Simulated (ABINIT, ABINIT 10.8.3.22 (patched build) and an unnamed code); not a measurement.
**Do two plane-wave codes agree on BeS (F-43m)?**

Wanted: a cross-check of GW on BeS (F-43m) between programs and kinds of potentials.

Main program and level: ABINIT 10.8.3.22 (patched build) and the unnamed code; PBE and many-body steps on it, plane waves.

The database entry behind the starting cell differs from later determinations by our own check (0.1 to 0.3 % short, probably kX units), so it need not match the best structure at ambient conditions.

**1. The starting structure**

Symmetry: F-43m, No. 216, cubic system. Conventional cell: a = 4.850 Å, b = 4.850 Å, c = 4.850 Å, α = 90.00°, β = 90.00°, γ = 90.00°. Nearest to Be lie 4 S at 2.10 Å. Nearest to S lie 4 Be at 2.10 Å. Farther neighbours and most contacts between anions are not listed.

The cell and positions come from the Crystallography Open Database and are kept as given unless a step says otherwise.

**2. Empty states on the mesh, 4×4×4 mesh, 98 bands**

This step: ABINIT 10.8.3.22 (patched build); DFT, PBE, plane waves, norm-conserving pseudopotentials.

The sums over transitions need many empty states on a uniform mesh; this step solves for them.

File run.abi:

```
acell 3*1.0 Angstrom
rprim 
  0.000000000000 2.425000000000 2.425000000000
  2.425000000000 -0.000000000000 2.425000000000
  2.425000000000 2.425000000000 -0.000000000000
ntypat 2
znucl 4 16
natom 2
typat 1 2
xred 
  0.000000000000 0.000000000000 0.000000000000
  0.250000000000 0.250000000000 0.250000000000
pp_dirpath "pseudos"
pseudos "Be.upf, S.upf"
ecut 38
ngkpt 4 4 4
nshiftk 1
shiftk 0 0 0
kptopt 1
chksymbreak 0
iscf -2
irdden 1
istwfk *1
nband 98
nbdbuf 8
tolwfr 1e-09
nstep 60
prtvol 0
indata_prefix "in"
outdata_prefix "out"
tmpdata_prefix "tmp"
```

The run is started by

```bash
> abinit run.abi > log
```

Numbers of over 12 decimals in the logs are rounded to 6 here.

What it wrote:

```text
.Version 10.8.3.22 of ABINIT. v10.8.2 released Aug 2026.

 Symmetries : space group F-4 3 m (#216); Bravais cF (face-center cubic)
[... echo of the input left out ...]
== DATASET  1 ==================================================================
-   mpi_nproc: 1, omp_nthreads: -1 (-1 if OMP is not activated)

--- !DatasetInfo
iteration_state: {dtset: 1, }
dimensions: {natom: 2, nkpt: 8, mband: 98, nsppol: 1, nspinor: 1, nspden: 1, mpw: 2180, }
cutoff_energies: {ecut:  38.0, pawecutdg:  -1.0, }
[...]
4.15247    4.15247    4.15247    4.20273    4.20273    4.21018    4.21018    4.21018
   4.26094    4.26094    4.27173    4.33825    4.33825    4.33825    4.42928    4.42944
   4.43058    4.45557
 prteigrs : prtvol=0 or 1, do not print more k-points.

== END DATASET(S) ==============================================================
================================================================================

 -outvars: echo values of variables after computation  --------
            nband          98
             nkpt           8
          spgroup         216
 [... the other variables as echoed above ...]

 Calculation completed.
```

It took 55 s on 1 MPI rank of Arm Neoverse N1, shared host; peak memory 0.08 GiB.

Numbers from this step:

```
gap                                                           : 3.114 eV
k of the valence top                                          : 0, 0, 0
k of the conduction bottom                                    : 0.5, 0.5, 0
least direct gap                                              : 5.664 eV
k points computed                                             : 8
lowest point of the top converged band, above the valence top : 105.8294 eV
```

On this mesh the gap is 3.114 eV.

The density comes from a self-consistent run that is not shown.

**3. Screening, 4×4×4 mesh, 39 bands, screening to 141.5 eV**

The RPA dielectric matrix is built and inverted for each q.

This step: RPA screening on PBE, plane waves, norm-conserving pseudopotentials.

run.abi, as its differences from that of step 2:

```diff
@@ -20,10 +20,11 @@
 chksymbreak 0
-iscf -2
-irdden 1
 istwfk *1
-nband 98
-nbdbuf 8
-tolwfr 1e-09
-nstep 60
-prtvol 0
+occopt 1
+irdwfk 1
+optdriver 3
+nband 39
+ecuteps 5.2
+inclvkb 2
+awtr 1
+symchi 1
 indata_prefix "in"
```

The run is started by

```bash
> abinit run.abi > log
```

What it wrote:

```text
.Version 10.8.3.22 of ABINIT. v10.8.2 released Aug 2026.

 Symmetries : space group F-4 3 m (#216); Bravais cF (face-center cubic)
[... echo of the input left out ...]
== DATASET  1 ==================================================================
-   mpi_nproc: 1, omp_nthreads: -1 (-1 if OMP is not activated)

--- !DatasetInfo
iteration_state: {dtset: 1, }
dimensions: {natom: 2, nkpt: 8, mband: 39, nsppol: 1, nspinor: 1, nspden: 1, mpw: 2180, }
cutoff_energies: {ecut:  38.0, pawecutdg:  -1.0, }
electrons: {nelect:   1.00000000E+01, charge:   0.00000000E+00, occopt:   1.00000000E+00, tsmear:   1.00000000E-02, }

 SCREENING: Calculation of the susceptibility and dielectric matrices

 Based on a program developped by R.W. Godby, V. Olevano, G. Onida, and L. Reining.
 Incorporated in ABINIT by V. Olevano, G.-M. Rignanese, and M. Torrent.
.Using double precision arithmetic ; gwpc =  8

[... cell and pseudopotentials left out ...]
--------------------------------------------------------------------------------

 ==== K-mesh for the wavefunctions ====
 Number of points in the irreducible wedge :     8
[... list of points left out ...]
 Together with 24 symmetry operations and time-reversal symmetry
 yields    64 points in the full Brillouin Zone.

 ==== Q-mesh for the screening function ====
 Number of points in the irreducible wedge :     8
[... list of points left out ...]
 Together with 24 symmetry operations and time-reversal symmetry
 yields    64 points in the full Brillouin Zone.

 setmesh: FFT mesh size selected  =    25x   25x   25
          total number of points  =        15625

 vcoul_init : cutoff-mode = AUXILIARY_FUNCTION
 q-points for optical limit:   1
     1)      0.000010    0.000020    0.000030

- screening: taking advantage of time-reversal symmetry
- Maximum band index for partially occupied states nbvw = 5
- Remaining bands to be divided among processors   nbcw = 34
- Number of bands treated by each node ~34

 Number of electrons calculated from density =   10.0000; Expected =   10.0000
 average of density, n =  0.051956
 r_s =    1.6625
 omega_plasma =   21.9874 [eV]

 calculating chi0 at frequencies [eV] :
  1    0.000000E+00    0.000000E+00
  2    0.000000E+00    2.198744E+01

--------------------------------------------------------------------------------
  q-point number  1        q = ( 0.000000, 0.000000, 0.000000) [r.l.u.]
--------------------------------------------------------------------------------
[... chi0 elements left out ...]
 For q-point:  0.000010 0.000020 0.000030
  dielectric constant =   5.7309
  dielectric constant without local fields =   6.6341

  Average fulfillment of the sum rule on Im[epsilon] for q-point    1 :     62.58  [%]
[... wings left out ...]
  q-point number  2        q = ( 0.250000, 0.000000, 0.000000) [r.l.u.]
--------------------------------------------------------------------------------
[... chi0 elements left out ...]
  Average fulfillment of the sum rule on Im[epsilon] for q-point    2 :     75.74  [%]

 [... 6 further q-points ...]
```

It took 16 s on 1 MPI rank; peak memory 0.15 GiB.

This step gave:

- ε∞ with local fields, on this mesh, along the program's q direction: 5.731
- the same without local fields: 6.634
- plasma frequency: 21.99 eV
- plane waves in the screening matrix: 113

Local fields lower ε∞ by 14 %. On a Γ-centred mesh this coarse the value itself is usually too large, while a short band sum pulls it down.

**4. ABINIT, norm-conserving, Godby-Needs plasmon pole**

The self-energy is evaluated for the states that the input lists, and the levels follow from it, in one-shot runs by the linearised quasiparticle equation.

This step: G0W0 on PBE, plane waves, norm-conserving pseudopotentials.

run.abi, as its differences from that of step 3:

```diff
@@ -23,8 +23,17 @@
 irdwfk 1
-optdriver 3
+optdriver 4
 nband 39
+gwcalctyp 0
+ecutsigx 38
+symsigma 1
+nkptgw 2
+kptgw 
+  0.0000000000 0.0000000000 0.0000000000
+  0.5000000000 0.5000000000 0.0000000000
+bdgw 
+  3 8
+  4 7
 ecuteps 5.2
-inclvkb 2
-awtr 1
-symchi 1
+irdscr 1
+ppmodel 1
 indata_prefix "in"
```

The run is started by

```bash
> abinit run.abi > log
```

What it wrote:

```text
.Version 10.8.3.22 of ABINIT. v10.8.2 released Aug 2026.

 Symmetries : space group F-4 3 m (#216); Bravais cF (face-center cubic)
[... echo of the input left out ...]
== DATASET  1 ==================================================================
-   mpi_nproc: 1, omp_nthreads: -1 (-1 if OMP is not activated)

--- !DatasetInfo
iteration_state: {dtset: 1, }
dimensions: {natom: 2, nkpt: 8, mband: 39, nsppol: 1, nspinor: 1, nspden: 1, mpw: 2180, }
cutoff_energies: {ecut:  38.0, pawecutdg:  -1.0, }
electrons: {nelect:   1.00000000E+01, charge:   0.00000000E+00, occopt:   1.00000000E+00, tsmear:   1.00000000E-02, }

 SIGMA: Calculation of the GW corrections

 Based on a program developped by R.W. Godby, V. Olevano, G. Onida, and L. Reining.
 Incorporated in ABINIT by V. Olevano, G.-M. Rignanese, and M. Torrent.
.Using double precision arithmetic ; gwpc =  8

[... cell and pseudopotentials left out ...]
--------------------------------------------------------------------------------

 ==== K-mesh for the wavefunctions ====
 Number of points in the irreducible wedge :     8
[... list of points left out ...]
 Together with 24 symmetry operations and time-reversal symmetry
 yields    64 points in the full Brillouin Zone.

 ==== Q-mesh for screening function ====
 Number of points in the irreducible wedge :     8
[... list of points left out ...]
 Together with 24 symmetry operations and time-reversal symmetry
 yields    64 points in the full Brillouin Zone.

 vcoul_init : cutoff-mode = AUXILIARY_FUNCTION
 q-points for optical limit:   1
     1)      0.000010    0.000020    0.000030
 setmesh: FFT mesh size selected  =    36x   36x   36
          total number of points  =        46656

 Number of electrons calculated from density =   10.0000; Expected =   10.0000
 average of density, n =  0.051956
 r_s =    1.6625
 omega_plasma =   21.9874 [eV]

 === KS Band Gaps ===
  >>>> For spin  1
   Minimum direct gap =   5.6639 [eV], located at k-point      :   0.0000  0.0000  0.0000
   Fundamental gap    =   3.1135 [eV], Top of valence bands at :   0.0000  0.0000  0.0000
                                       Bottom of conduction at :   0.5000  0.5000  0.0000
 SIGMA fundamental parameters:
 PLASMON POLE MODEL  1
 number of plane-waves for SigmaX                 2109
 number of plane-waves for SigmaC and W            113
 number of plane-waves for wavefunctions          2109
 number of bands                                    39
 number of independent spin polarizations            1
 number of spinorial components                      1
 number of k-points in IBZ                           8
 number of q-points in IBZ                           8
 number of symmetry operations                      24
 number of k-points in BZ                           64
 number of q-points in BZ                           64
 number of frequencies for dSigma/dE                 9
 frequency step for dSigma/dE [eV]                0.25
 number of omega for Sigma on real axis              0
 max omega for Sigma on real axis  [eV]           0.00
 zcut for avoiding poles [eV]                     0.10

 EPSILON^-1 parameters (SCR file):
 dimension of the eps^-1 matrix on file            113
 dimension of the eps^-1 matrix used               113
 number of plane-waves for wavefunctions          2109
 number of bands                                    39
 number of q-points in IBZ                           8
 number of frequencies                               2
 number of real frequencies                          1
 number of imag frequencies                          1

 matrix elements of self-energy operator (all in [eV])

 Perturbative Calculation

--- !SelfEnergy_ee
iteration_state: {dtset: 1, }
kpoint     : [   0.000,    0.000,    0.000, ]
spin       : 1
KS_gap     :    5.664
QP_gap     :    7.469
Delta_QP_KS:    1.805
data: !SigmaeeData |
     Band     E0 <VxcDFT>   SigX SigC(E0)      Z dSigC/dE  Sig(E)    E-E0       E
        3   3.822 -13.734 -16.694   2.016   0.796  -0.257 -14.485  -0.751   3.071
        4   3.822 -13.734 -16.694   2.016   0.796  -0.257 -14.485  -0.751   3.071
        5   3.822 -13.734 -16.694   2.016   0.796  -0.257 -14.485  -0.751   3.071
        6   9.486 -11.063  -5.752  -4.016   0.813  -0.230 -10.010   1.054  10.539
        7   9.486 -11.063  -5.752  -4.016   0.813  -0.230 -10.010   1.054  10.539
        8   9.486 -11.063  -5.752  -4.016   0.813  -0.230 -10.010   1.054  10.539

--- !SelfEnergy_ee
iteration_state: {dtset: 1, }
kpoint     : [   0.500,    0.500,    0.000, ]
spin       : 1
KS_gap     :    5.752
QP_gap     :    7.239
Delta_QP_KS:    1.487
data: !SigmaeeData |
     Band     E0 <VxcDFT>   SigX SigC(E0)      Z dSigC/dE  Sig(E)    E-E0       E
        4   1.183 -12.598 -16.427   2.642   0.785  -0.273 -13.530  -0.932   0.251
        5   1.183 -12.598 -16.427   2.642   0.785  -0.273 -13.530  -0.932   0.251
        6   6.935  -9.342  -5.026  -3.643   0.826  -0.211  -8.787   0.555   7.491
        7   8.740 -10.497  -5.690  -3.797   0.819  -0.221  -9.669   0.828   9.568

== END DATASET(S) ==============================================================
================================================================================

 -outvars: echo values of variables after computation  --------
           etotal      0.0000000000E+00
            nband          39
             nkpt           8
          spgroup         216
 [... the other variables as echoed above ...]

 Calculation completed.
```

Elapsed: 7.8 s, on 1 MPI rank; peak memory 0.15 GiB.

Numbers from this step:

* G0W0 gap on the points computed: 4.42 eV
* starting gap on the mesh: 3.114 eV
* k of the valence top: 0, 0, 0
* k of the conduction bottom: 0.5, 0.5, 0
* Z at the valence top: 0.796
* Z at the conduction bottom: 0.826
* least direct G0W0 gap on the computed points: 7.240 eV

The gap on the mesh goes from 3.11 eV to 4.42 eV, a correction of +1.31 eV.

**5. Screening, 4×4×4 mesh, 39 bands, screening to 141.5 eV**

This step: RPA screening on PBE, plane waves, norm-conserving pseudopotentials.

run.abi, as its differences from that of step 4:

```diff
@@ -23,17 +23,14 @@
 irdwfk 1
-optdriver 4
+optdriver 3
 nband 39
-gwcalctyp 0
-ecutsigx 38
-symsigma 1
-nkptgw 2
-kptgw 
-  0.0000000000 0.0000000000 0.0000000000
-  0.5000000000 0.5000000000 0.0000000000
-bdgw 
-  3 8
-  4 7
 ecuteps 5.2
-irdscr 1
-ppmodel 1
+inclvkb 2
+awtr 1
+symchi 1
+gwcalctyp 2
+nfreqre 16
+freqremax 40 eV
+nfreqim 8
+spmeth 1
+nomegasf 120
 indata_prefix "in"
```

The run is started by

```bash
> abinit run.abi > log
```

What it wrote:

```text
.Version 10.8.3.22 of ABINIT. v10.8.2 released Aug 2026.

 Symmetries : space group F-4 3 m (#216); Bravais cF (face-center cubic)
[... echo of the input left out ...]
== DATASET  1 ==================================================================
-   mpi_nproc: 1, omp_nthreads: -1 (-1 if OMP is not activated)

--- !DatasetInfo
iteration_state: {dtset: 1, }
dimensions: {natom: 2, nkpt: 8, mband: 39, nsppol: 1, nspinor: 1, nspden: 1, mpw: 2180, }
cutoff_energies: {ecut:  38.0, pawecutdg:  -1.0, }
electrons: {nelect:   1.00000000E+01, charge:   0.00000000E+00, occopt:   1.00000000E+00, tsmear:   1.00000000E-02, }

 SCREENING: Calculation of the susceptibility and dielectric matrices

 Based on a program developped by R.W. Godby, V. Olevano, G. Onida, and L. Reining.
 Incorporated in ABINIT by V. Olevano, G.-M. Rignanese, and M. Torrent.
.Using double precision arithmetic ; gwpc =  8

[... cell and pseudopotentials left out ...]
--------------------------------------------------------------------------------

 ==== K-mesh for the wavefunctions ====
 Number of points in the irreducible wedge :     8
[... list of points left out ...]
 Together with 24 symmetry operations and time-reversal symmetry
 yields    64 points in the full Brillouin Zone.

 ==== Q-mesh for the screening function ====
 Number of points in the irreducible wedge :     8
[... list of points left out ...]
 Together with 24 symmetry operations and time-reversal symmetry
 yields    64 points in the full Brillouin Zone.

 setmesh: FFT mesh size selected  =    25x   25x   25
          total number of points  =        15625

 vcoul_init : cutoff-mode = AUXILIARY_FUNCTION
 q-points for optical limit:   1
     1)      0.000010    0.000020    0.000030

- screening: taking advantage of time-reversal symmetry
- Maximum band index for partially occupied states nbvw = 5
- Remaining bands to be divided among processors   nbcw = 34
- Number of bands treated by each node ~34

 Number of electrons calculated from density =   10.0000; Expected =   10.0000
 average of density, n =  0.051956
 r_s =    1.6625
 omega_plasma =   21.9874 [eV]

 calculating chi0 at frequencies [eV] :
  1    0.000000E+00    0.000000E+00
  2    2.666667E+00    0.000000E+00
  3    5.333333E+00    0.000000E+00
[...]
23    0.000000E+00    5.599819E+01
 24    0.000000E+00    7.884605E+01

--------------------------------------------------------------------------------
  q-point number  1        q = ( 0.000000, 0.000000, 0.000000) [r.l.u.]
--------------------------------------------------------------------------------
[... chi0 elements left out ...]
  [... further frequencies ...]

 No. of calculated frequencies >  15, stop printing
 For q-point:  0.000010 0.000020 0.000030
  dielectric constant =   5.7792
  dielectric constant without local fields =   6.6954

  Average fulfillment of the sum rule on Im[epsilon] for q-point    1 :     62.58  [%]
[... wings left out ...]
  q-point number  2        q = ( 0.250000, 0.000000, 0.000000) [r.l.u.]
--------------------------------------------------------------------------------
[... chi0 elements left out ...]
  [... further frequencies ...]

 No. of calculated frequencies >  15, stop printing
  Average fulfillment of the sum rule on Im[epsilon] for q-point    2 :     75.74  [%]

 [... 6 further q-points ...]
```

The job ended after 22 s (1 MPI rank; peak memory 0.18 GiB).

This step gave:

* ε∞ with local fields, on this mesh, along the program's q direction: 5.779
* the same without local fields: 6.695
* plasma frequency: 21.99 eV
* plane waves in the screening matrix: 113

(Part 1 of 2 ends here.)

[Paths, hosts, dates, memory and timing lines, banners, echoed tables and standing remarks are left out of the program output.]

[Logs are printed without paths, hosts, clocks, repeated set-up lines and the standing remarks that a program may print on its own settings, such as how far it seeks lower states.]

[Runs of the session that timed out or met a known fault of the program may be left out.]

[Hosts, paths, dates, database ids (printed as entryN), source tags and the programs' standing remarks are cut or masked in the printed files.]

[G0W0 gaps are taken among the corrected bands and points alone; a level outside them can change the order at an edge.]

[Where the unnamed code stands beside ABINIT at settings called matched, ABINIT's density can come from a denser mesh and the files from another edition; pairs whose starting gaps differed by over 0.03 eV were left out, so agreement reads better than it is.]
